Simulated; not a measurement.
# BP (F-43m): Tl_B, q = −1, part 2 of 2

Wanted: the geometry of Tl_B at charge −1 in BP (F-43m), and the states that it brings. We take a cell of 54 host atoms with 1 B taken out and 1 Tl put in.

Plane-wave PAW DFT, r2SCAN; relaxation and single points of a defect supercell at fixed charge in a uniform background.

So far: Starting point; Geometry, r2SCAN.

## Step 3: Levels and charges at this geometry

Level of this step: plane-wave PAW DFT, r2SCAN; single point of a charged defect supercell on the structure relaxed with r2SCAN; PAW set soft_1.

This run also reports how far each state near the gap is spread, and the spin density at the nuclei.

File qm1_M1.point/input.yaml:

```yaml
crystal:
  checkpoint: "../qm1_M1.relax.run"
  host: checkpoint
total_charge: -1
basis:
  ecutwfc: 500
  xc_grid: 2
hamiltonian:
  xc: r2scan
  pseudopotentials: { kind: paw, paw: { folder: soft_1 } }
kpoints:
  mp_grid: { grid: [2, 2, 2], shift: [0.5, 0.5, 0.5] }
magnetization:
  spin_polarized: true
  initial_magnetization: 1
  spin_locking: { lock_magnetization: hard }
scf:
  occupations: { method: fixed }
  max_iter: 100
output:
  forces: true
  eigenvalues: true
  charged_corrections:
    epsilon: 9.31
    static_epsilon: 9.42
    defect_position: [0.666667, 0.333333, 0.666667]
  eigenstates: { localisation: true }
  populations: true
  efg: {}
checkpoint:
  read: "../qm1_M1.relax.run"
  write: "../qm1_M1.point.run"
  compress: false
  write_wavefunctions: false
  write_every: 100000
```

The run is started by

```sh
dft run input.yaml --threads 4 --pin off --max-ram 7536MiB --backend cpu --events-out ev --progress --plain --runs-dir out
```

Numbers of over 12 decimals in the logs are rounded to 6 here.

Output:

```text
[...]
Warning: the atoms were moved onto the symmetric positions of the space group found under crystal.symmetry.tolerance 1.0e-5 (fractional; [...]
[...]
Warning: checkpoint.read: the run can stay near the saved state's solution: 44 site(s) moved relative to the saved geometry (max |Δs| = 7.690e-6 fractional); [...]
crystal.checkpoint: the structure is that of <dir>, a `relax` run, at its step 6: its result, under r2scan at a charge of -1 e; 54 atoms read, 0 with a starting moment; crystal.structure_sha256 for this input is
Tl: output.efg is read without spin–orbit coupling, which moves field gradients at and beside such atoms by some per cent and up to a factor of two; PAW files take it under magnetization.noncollinear and magnetization.spin_orbit
[...]
Crystal: 54 atoms, lattice volume = 630.129 Å³
Basis set: ecut = 500 eV, 16049 PW (Γ), exchange–correlation on 144×144×144 points (8 copies of the dense FFT grid, shifted against one another)
Bands: 168, of which v1, the nominal top of the filled ones, is band 114 counted from 1 (113 counted from 0)
Symmetry: 2 space group operations
[...]
k-points: 3 of 8 (time reversal used)
[...]
Starting moments: Σ|m| = 1 μB on 54 of 54 sites; this step starts from the density that it was given
[...]
SCF iter   1: F=—  HF=-36036.566841 eV  |F-HF|=—  |Δ(HF+E_count)|=         —  Δρ=6.53e-7 (↑6.53e-7 ↓6.43e-7)  dr2=1.15e-8  dr2_τ=2.43e-8  dr2_m=6.02e-11  M=1.000 μB ∫|m|=1.023 μB  β_m=1.20  ethr=1.28e-7  ⟨swp⟩=5.7  Hψ=6725  notcnv=0  defer=312
eigensolver tolerance schedule: the retry pair's looser diagonalisation over-reported the residual by 25275.79 of it (diagonalisation noise at an unbounded share of the residual, at the tolerance the schedule requests for it); [...]
[...]
SCF iter   2: F=—  HF=-36036.566625 eV  |F-HF|=—  |Δ(HF+E_count)|=   2.16e-4  Δρ=4.50e-7 (↑4.50e-7 ↓4.50e-7)  dr2=5.02e-9  dr2_τ=3.86e-11  dr2_m=8.07e-12  M=1.000 μB ∫|m|=1.023 μB  β_m=1.20  ethr=5.06e-12  ⟨swp⟩=20.5  Hψ=8717  notcnv=0  κ⁻¹=1.0e0(r=1)
SCF iter   3: F=-36036.566625 eV  HF=-36036.566625 eV  |F-HF|=7.86e-10  |Δ(HF+E_count)|=  6.98e-10  Δρ=3.46e-7 (↑3.46e-7 ↓3.46e-7)  dr2=2.92e-9  dr2_τ=1.08e-11  dr2_m=3.14e-13  M=1.000 μB ∫|m|=1.023 μB  ethr=2.21e-12  ⟨swp⟩=1.0  Hψ=1760  notcnv=0
SCF 1 converged in 3 iterations: F = -36036.566625 eV  dr2 = 2.92e-9
[...]
this state was not tested for a lower state beside it, because the mixer in use, unlike msr1, does not test its closes by its own steps (another_mixer; see scf.mixing.algorithm and scf.lower_state_search)
SCF converged after 3 iterations
Magnetization: 1.0000 μB (114.0000 up, 113.0000 down)
Absolute magnetization: 1.0228 μB (∫|ρ↑−ρ↓|, with the PAW one-centre terms)
[...]
Per-site moments (μB) at R_I (Å): [(0.00630826, 0.808347), (0.00431727, 0.787301), (0.00670665, 0.809159), [... 51 left out ...]
Free energy (F): -36036.566625 eV
[...]
Internal energy: -36036.566625 eV  (E = F + TS)
E sigma→0 (E₀):  -36036.566625 eV
Fermi energy:    11.302085 (↑ 11.302085, ↓ 10.001079) eV
[...]
--- Forces (eV/Å), atoms counted from 1 ---
  atom   1  B      0.00062928    -0.00038951    -0.00046638
  atom   2  P     -0.00099908    -0.00323631     0.00130922
  [... 8 atoms left out ...]
  atom  11  B     -0.00049461    -0.00148043    -0.00148043
  [... 10 atoms left out ...]
  atom  22  P      0.00113517     0.00117354     0.00117354
  [... 1 atom left out ...]
  atom  24  P      0.00395074     0.00273775    -0.00037911
  atom  25  B     -0.00029477     0.00128072     0.00088516
  [... 2 atoms left out ...]
  atom  28  P      0.00395074    -0.00037911     0.00273775
  [... 6 atoms left out ...]
  atom  35  B     -0.00029477     0.00088516     0.00128072
  [... 4 atoms left out ...]
  atom  40  P     -0.00080331     0.00414311     0.00414311
  [... 2 atoms left out ...]
  atom  43  B     -0.00152271    -0.00136050    -0.00147895
  [... 3 atoms left out ...]
  atom  47  Tl    -0.00672227    -0.00956958    -0.00956958
  [... 5 atoms left out ...]
  atom  53  B     -0.00152271    -0.00147895    -0.00136050
  [... 1 atom left out ...]
  max |Σ_I F_I| component: 1.32e-3 eV/Å
--- PAW observables at the nuclei: V_zz in 10²¹ V/m², potentials from the cell's mean, atoms counted from 1 ---
  [... 20 lines on atoms farther from the defect left out ...]
  atom  11  B  V_zz =    -0.353247   η = 0.0305   by run symmetry: allowed
            electrostatic potential = -326.723339 V   contact ρ = 485.116257 e/Å³   contact ρ_s (e/Å³): all electrons +0.108347, valence +0.100358
  [... 20 lines on atoms farther from the defect left out ...]
  atom  22  P  V_zz =    -1.893436   η = 0.0004   by run symmetry: allowed
[...]
atom  24  P  V_zz =    -2.396857   η = 0.0537   by run symmetry: allowed
[...]
atom  25  B  V_zz =    -0.390621   η = 0.1891   by run symmetry: allowed
[...]
atom  28  P  V_zz =    -2.396857   η = 0.0537   by run symmetry: allowed
[...]
atom  35  B  V_zz =    -0.390621   η = 0.1891   by run symmetry: allowed
[...]
atom  40  P  V_zz =    -2.395642   η = 0.0538   by run symmetry: allowed
[...]
atom  43  B  V_zz =    -0.353093   η = 0.0308   by run symmetry: allowed
[...]
atom  47  Tl V_zz =    +0.380852   η = 0.0748   by run symmetry: allowed
[...]
atom  53  B  V_zz =    -0.353093   η = 0.0308   by run symmetry: allowed
[...]
--- Charged-cell corrections in eV (Makov–Payne, q = -1.000 e, ε = 9.310 of the electrons, 9.420 with the ions) ---
[...]
E_corr1          = +0.260537  (monopole, q²α_M/2εL)
  F Makov-Payne    = n/a  (the rows are of the electrons' constant alone; dft place-levels tells what screens the charge)
[...]
--- Band table (eV; the first three rows and the last of 6) ---
[...]
[... further k-points left out ...]
--- Löwdin populations: 54 sites ---
  site symbol       q [e]    m [muB]
     0      B      3.6545     0.0172
     1      P      4.2737     0.0135
  [... 8 atoms left out ...]
    10      B      3.6683     0.0166
  [... 10 atoms left out ...]
    21      P      4.4829     0.0215
  [... 1 atom left out ...]
    23      P      4.4912     0.0189
    24      B      3.6655     0.0120
  [... 2 atoms left out ...]
    27      P      4.4912     0.0189
  [... 6 atoms left out ...]
    34      B      3.6655     0.0120
  [... 4 atoms left out ...]
    39      P      4.4911     0.0189
  [... 2 atoms left out ...]
    42      B      3.6683     0.0166
  [... 3 atoms left out ...]
    46     Tl     12.9581     0.0300
  [... 5 atoms left out ...]
    52      B      3.6683     0.0166
  [... 1 atom left out ...]
  spilling = 0.008861 (of n_electrons = 227.000000)
```

Wall time 2 min (4 threads of Arm Neoverse N1, shared host); peak memory 3.1 GiB; 7.6 min of CPU time.

The column dr2 measures how far the density is from self-consistency, as an energy; F and HF (Harris–Foulkes) agree once it is small.

States next to the filling edge at the first k-point, on the run's own zero (eigenstates.tsv). The participation number counts the atoms that a state is spread over, of 54; bands count from 0.

```tsv
spin	band	energy (eV)	occupation	participation	largest share on	share
down	107	8.303	1.00	45.7	B21	0.03
down	108	8.910	1.00	40.0	P40	0.06
down	109	8.910	1.00	40.0	P24	0.05
down	110	9.264	1.00	15.6	P22	0.18
down	111	10.001	1.00	18.0	P40	0.15
down	112	10.001	1.00	18.0	P24	0.12
down	113	11.382	0.00	53.1	Tl47	0.03
down	114	11.511	0.00	51.7	B21	0.03
down	115	11.511	0.00	51.7	P32	0.03
down	116	11.789	0.00	47.9	P30	0.03
down	117	11.789	0.00	47.9	P42	0.03
up	108	8.892	1.00	39.9	P40	0.06
up	109	8.892	1.00	39.9	P24	0.05
up	110	9.229	1.00	15.8	P22	0.17
up	111	9.976	1.00	18.3	P40	0.15
up	112	9.976	1.00	18.3	P24	0.12
up	113	11.302	1.00	52.7	Tl47	0.03
up	114	11.469	0.00	51.6	B21	0.03
up	115	11.469	0.00	51.6	P32	0.03
up	116	11.746	0.00	47.7	P30	0.03
up	117	11.746	0.00	47.7	P42	0.03
up	118	11.819	0.00	42.7	P22	0.04
```

Under r2SCAN at the first k-point of a 2×2×2 shifted mesh, the highest filled state is spin up, spread over 53 of 54 atoms, and the lowest empty one, 0.08 eV above it, is spin down, spread over 53 of 54 atoms.

Löwdin populations of the atoms near the centre, and their excess over far atoms of the same element, which can also hold differences between inequivalent host sites (the log counts sites from 0):

```tsv
atom	distance from the centre (Å)	electrons	excess
Tl47	0.00	12.958	-
P24	2.32	4.491	0.196
P28	2.32	4.491	0.196
P40	2.32	4.491	0.196
P22	2.32	4.483	0.188
B43	3.26	3.668	0.018
B53	3.26	3.668	0.018
B25	3.26	3.666	0.015
```

The atoms' spheres hold 0.28 of the 1 μB, none over 0.02 μB.

Contact couplings A = (2/3) μ0 ge μB gN μN ρs / (2S h), for each element's most abundant magnetic isotope:

```tsv
atom	isotope	distance from the centre (Å)	contact spin density (e/Å³)	A (MHz)
Tl47	205Tl	0.00	15.3	5928.8
P48	31P	5.89	0.229	61.5
P14	31P	5.89	0.165	44.2
P30	31P	3.76	0.151	40.6
P42	31P	3.76	0.151	40.6
P46	31P	3.76	0.151	40.6
P4	31P	4.94	0.139	37.4
P20	31P	4.94	0.139	37.4
P34	31P	4.94	0.139	37.4
P24	31P	2.32	0.126	33.9
```

From the caveats of place-levels on the r2SCAN run of this state at a 2×2×2 shifted mesh, each cut to its opening words:

- charge −1 (1 μB): it parts from the run at its places by a charge that spreads by about 3.3 Å along one vector (1.4 Å or more is wide), by its potential at epsilon 9.31, taken [...]
- charge −1 (1 μB): a band-filling correction moves a carrier to the host's band edge, which changes its energy by -0.356 eV
- charge −1 (1 μB): its alignment with the host at atomic sites is doubtful: the mean over the far sites moves by +0.1218 eV from their farther parts to their nearer, more than [...]
- charge −1 (1 μB): flagged: stability check not made

## Step 4: What came out

```
charge                                                                 : −1
total moment                                                           : 1.00 μB, locked in the input
energy gained in the first finished relaxation of this state as set up : 10.21 eV, from the randomly displaced start
largest displacement from the ideal sites                              : 0.36 Å
neighbours of Tl47                                                     : P 2.32, P 2.32, P 2.32, P 2.32, B 3.26, B 3.26, B 3.26, B 3.26, B 3.26, B 3.26, B 3.26, B 3.26, B 3.26, B 3.26 Å
move of Tl47 off its site                                              : 0.00 Å
highest filled state at the first k-point                              : spin up, spread over 53 of 54 atoms
lowest empty state at the first k-point                                : 0.08 eV above it, spin down, spread over 53 of 54 atoms
```

In words: At charge −1 the cell relaxes by 10.21 eV from its start (a figure that depends in part on that start) in its first finished relaxation; after the last one (r2SCAN) atoms stand up to 0.36 Å from the ideal sites; at the first k-point the highest filled state is spread over 53 of 54 atoms and the lowest empty one lies 0.08 eV above it. place-levels (r2SCAN) holds charge −1 at 1 μB, and puts (0/−1) at 1.44 eV (with band filling) (no change of the lowest state) and (−1/−2) at 1.44 eV (with band filling) (no change of the lowest state) above the valence top, with a gap of 1.41 eV. The energy fell by 10.214 eV from the randomly displaced start; against the sites as typed, P22 ends farthest off, by 0.36 Å, once the mean shift is taken out. Against a neutral run at the same places, place-levels reads the difference in charge as wide (3.27 Å where it is widest against the cell, wide from 1.36 Å); the carrier so read can be that of either run. Under r2SCAN at a 2×2×2 shifted mesh, the place-levels run that reads this state adds a band-filling term of -0.36 eV, which it does where it finds carriers beyond a band edge of the host. Under r2SCAN the spin or a carrier reads as spread out; as far as it is, those hyperfine couplings shrink as the cell grows and aren't those of a centre alone. Limits: r2SCAN makes the gap too small and tends to spread out bound carriers; spin–orbit coupling, which can matter with heavy atoms, is left out.

[Logs are printed without paths, hosts, clocks, repeated set-up lines and the standing remarks that a program may print on its own settings, such as how far it seeks lower states.]

[Hosts, paths, dates, database ids (printed as entryN), source tags and the programs' standing remarks are cut or masked in the printed files.]

[A defect's name tells the site on which it was built; relaxed atoms can leave that site.]

[For some hosts the program warned that the k-mesh of the response run may be too coarse for force constants and the static dielectric constant; such warnings are not shown here.]
